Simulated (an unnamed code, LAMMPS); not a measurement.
**Amorphous Hg32S32 (64 atoms), the last frame of 252 fs of DFT dynamics near 910 K**

The starting structure: 64 atoms (32 Hg, 32 S) placed at random at 7.5 g/cm³, melted at 2500 K for 10 ps at fixed volume with the Stillinger-Weber II-VI potential (Zhou et al., Phys. Rev. B 88, 085309 (2013)). Quenched from 2500 K to 500 K at 20 K/ps and fixed volume, held 5 ps.

This is the last frame of 252 fs of DFT dynamics near 910 K. Method: Kohn-Sham DFT, PBE, PAW (set soft_2, large core), plane waves (unnamed code); cutoff 420 eV, Γ point, gaussian smearing of 0.025 eV; density 7.50 g/cm³.

Extended XYZ; positions in Å, forces in eV/Å, q the intrinsic-atomic-orbital charge in e:

```xyz
64
Lattice="11.813 0.000 0.000 0.000 11.813 0.000 0.000 0.000 11.813" Properties=species:S:1:pos:R:3:charge:R:1:forces:R:3 pbc="T T T"
Hg 10.313 0.750 3.498 0.93 -0.505 -0.226 -0.402
Hg 11.419 0.846 7.624 0.99 -0.055 -0.141 0.012
Hg 4.820 1.300 9.819 0.95 0.235 0.551 -0.472
Hg 8.638 5.144 4.013 1.08 -0.007 -0.329 0.312
Hg 10.984 4.219 6.245 1.05 0.300 -0.325 -0.134
Hg 0.733 9.759 8.993 0.98 -0.055 -0.956 0.359
Hg 11.351 4.435 0.976 1.07 0.027 0.472 0.250
Hg 6.857 6.810 0.677 1.01 -1.053 -0.372 -1.281
Hg 5.412 8.574 9.885 1.06 0.292 0.138 0.001
Hg 2.516 6.695 11.417 1.05 0.382 -0.571 0.181
Hg 1.155 6.380 3.446 0.92 -0.291 0.654 -0.094
Hg 5.029 4.751 8.843 0.95 -0.382 -0.398 0.318
Hg 11.139 8.927 5.216 0.97 -0.167 0.615 -0.029
Hg 1.984 0.405 4.479 1.00 -0.532 0.213 -0.192
Hg 7.316 8.882 3.629 1.00 1.210 -0.091 -0.915
Hg 10.133 8.387 0.950 1.05 0.364 0.232 -0.751
Hg 1.074 0.062 1.470 0.57 -0.512 -0.053 -0.156
Hg 8.822 3.159 9.985 0.97 -0.369 -0.963 -0.697
Hg 1.305 2.913 9.981 0.94 0.116 -0.017 0.308
Hg 2.499 5.172 6.340 0.98 0.357 -0.309 -0.260
Hg 11.471 6.346 9.749 0.98 -0.701 0.178 -0.211
Hg 2.665 8.220 5.278 0.34 -0.658 -0.461 -0.608
Hg 5.900 7.073 5.919 0.92 -0.984 -0.649 0.369
Hg 3.928 10.721 6.985 0.90 0.363 0.065 1.025
Hg 8.658 6.791 7.484 0.96 0.615 0.016 0.424
Hg 3.463 1.947 0.902 0.88 0.239 0.690 -0.959
Hg 4.145 5.223 3.154 0.87 0.091 0.199 0.091
Hg 5.615 2.210 5.345 0.86 -0.110 0.146 0.366
Hg 8.726 11.109 10.180 0.90 0.062 -0.790 2.095
Hg 8.101 1.416 1.239 0.92 0.032 0.101 -0.137
Hg 5.536 11.244 2.752 1.02 -0.378 0.173 -0.410
Hg 7.729 11.033 6.788 0.92 0.254 0.400 0.123
S 5.748 10.636 8.566 -0.99 -0.080 0.947 -0.717
S 4.320 7.614 1.735 -0.62 0.426 0.135 1.163
S 11.569 1.793 5.368 -0.99 0.220 0.398 0.752
S 11.435 2.080 0.421 -0.95 0.717 -0.764 -0.520
S 5.651 10.930 0.211 -0.55 0.174 -0.735 0.457
S 3.399 4.345 11.114 -1.04 -0.120 -0.704 0.181
S 9.824 3.438 2.853 -1.07 0.082 -1.110 -0.439
S 8.618 10.574 1.033 -0.93 -0.188 0.775 -1.548
S 8.675 4.440 7.117 -0.98 -0.739 -0.417 0.499
S 7.797 8.619 6.067 -0.97 0.059 0.513 0.034
S 3.739 11.372 11.454 -0.45 -0.693 0.456 0.057
S 3.929 2.519 7.574 -0.94 1.306 0.207 0.105
S 6.262 4.841 4.645 -1.02 -0.936 -0.010 0.089
S 9.416 5.053 11.170 -1.02 0.442 0.729 0.018
S 6.651 6.537 10.055 -0.89 0.146 -0.487 -0.106
S 2.978 8.341 9.800 -0.98 -1.271 0.959 -0.455
S 0.742 4.831 8.258 -1.03 0.134 -0.806 0.346
S 0.532 6.810 1.010 -1.02 -0.684 -0.477 0.895
S 10.973 10.021 2.922 -0.96 0.628 0.816 0.403
S 10.386 9.574 7.503 -1.02 0.453 0.308 -0.486
S 4.897 8.903 3.644 -0.67 -1.355 -0.874 -1.318
S 6.482 2.579 11.525 -1.03 -0.289 -0.133 -0.179
S 1.715 10.642 6.217 -0.99 -0.070 -0.202 0.144
S 8.728 0.955 8.539 -0.91 0.307 0.976 -0.567
S 1.108 0.339 9.487 -1.03 0.060 0.664 0.173
S 10.315 8.439 10.162 -0.95 -0.098 0.201 1.202
S 7.255 0.833 3.790 -1.01 0.331 0.223 1.176
S 8.424 7.038 2.308 -0.96 0.696 0.648 0.912
S 1.948 4.121 4.160 -0.89 0.828 0.005 0.144
S 3.710 1.440 3.291 -1.00 0.966 0.103 -0.050
S 3.920 6.800 7.540 -0.95 0.333 -0.223 -0.767
S 10.828 6.459 4.943 -1.17 0.034 -0.315 -0.126
```

The quench rate of 20 K/ps is many orders above laboratory rates, so the cell is likely richer in defects and strain than a real sample. The network of bonds at the start is that of the classical potential that made the cell, and needn't be the one that DFT or experiment would give. Only the Γ point is sampled, in a cell whose shortest periodic width is 12 Å.

The r.m.s. force component is 0.570 eV/Å; the longest force, 2.24 eV/Å, acts on Hg29.

Run time: 24 s on 4 threads of Arm Neoverse V2, shared host (unnamed code, SCF and DOS, PBE, HgS, 64 atoms, k-mesh 1×1×1, cutoff 420 eV).

[Logs are printed without paths, hosts, clocks, repeated set-up lines and the standing remarks that a program may print on its own settings, such as how far it seeks lower states.]

[Hosts, paths, dates, database ids (printed as entryN), source tags and the programs' standing remarks are cut or masked in the printed files.]
